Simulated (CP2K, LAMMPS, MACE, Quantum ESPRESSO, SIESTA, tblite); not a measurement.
# Pressure against volume in a static frame of liquid dimethyl carbonate from 300 K (108 atoms), QE, PBE+D3(BJ)

Density of this cell: 1.07 g/cm³. The cell holds 108 atoms: 27 C, 27 O and 54 H. Its edges and angles: a = 10.785 Å, b = 10.785 Å, c = 10.785 Å, α = 90.0°, β = 90.0°, γ = 90.0°. 9 dimethyl carbonate placed at random, at 1.07 g/cm³; overlaps pushed apart, then 10 ps at 400 K with MMFF94 bonds, angles, torsions, charges and radii (Halgren, J. Comput. Chem. 17, 490 (1996)) in harmonic and 12-6 forms. Snapshot after 20 ps at 300 K and fixed volume. Then the atoms were relaxed with MACE MP-0b3 medium in the fixed cell.

Calculated with Quantum ESPRESSO 7.5: PBE+D3(BJ); plane waves, SSSP efficiency, 60/480 Ry; k-points Γ. The unchanged cell has V0 = 11.617 Å³ an atom and P0 = -0.854 GPa. It is scaled evenly, and MACE MP-0b3 medium relaxes the atoms at each volume before the single point.

| volume (Å³/atom) | pressure (GPa) |
| --- | --- |
| 10.920 | -0.5 |
| 11.268 | -0.6983 |
| 11.965 | -0.9353 |
| 12.314 | ? |

Task: Fit a second-order expansion in ln V to the rows given and extrapolate to the withheld row.

**Working.**

To second order in u = ln(V/V0), P = P0 − B u + ½ B B′ u², with B the bulk modulus at V0 and B′ its pressure derivative. So v = (P − P0)/u is a line in u, with intercept −B and slope ½ B B′.

| u | v (GPa) |
| --- | --- |
| -0.0618754 | -5.71633 |
| -0.0304592 | -5.10191 |
| 0.0295588 | -2.76060 |

With n = 3: mean u = -0.0209253, mean v = -4.52628, Σ(u − ū)² = 0.0043165, Σ(u − ū)(v − v̄) = 0.14336. Slope b = 0.14336 / 0.0043165 = 33.212; intercept a = v̄ − b ū = -3.8313.

So B = 3.83 GPa and B′ = 2b/B = 17. At the withheld volume u = 0.05827, v = a + b u = -1.896 GPa, and P = P0 + u v.

Prediction at 12.314: -0.9642 GPa. The run gave -1.008 GPa, so the fit is high by 0.044 GPa (4.3 % of the value).

B′ = 17 rests on three points, and the miss at the fourth puts it in doubt. Among the rows given, the largest miss of the fit is at 10.920, by 0.011 GPa (2.1 % of the range of the table).

Limits: Static cells at zero temperature, with the cell shape held. The atoms follow MACE MP-0b3 medium, not this level's own minimum.

Wall times in the study that this comes from, which may hold more runs than are used here (H2CO, 108 atoms), on shared hosts:

| program | run | level | k-mesh | hardware | runs | wall time |
| --- | --- | --- | --- | --- | --- | --- |
| Quantum ESPRESSO's pw.x | SCF | PBE+D3(BJ) | 1×1×1 | 4 MPI ranks of Arm Neoverse V1 | 5 | 79 to 95 s each |

[Hosts, paths, dates, database ids (printed as entryN), source tags and the programs' standing remarks are cut or masked in the printed files.]

[The MMFF94 radii named for the starting cell were scaled by 0.96; in molecules described by MMFF94, hydrogen bound to N, O or S took a small fixed 12-6 site in their place.]
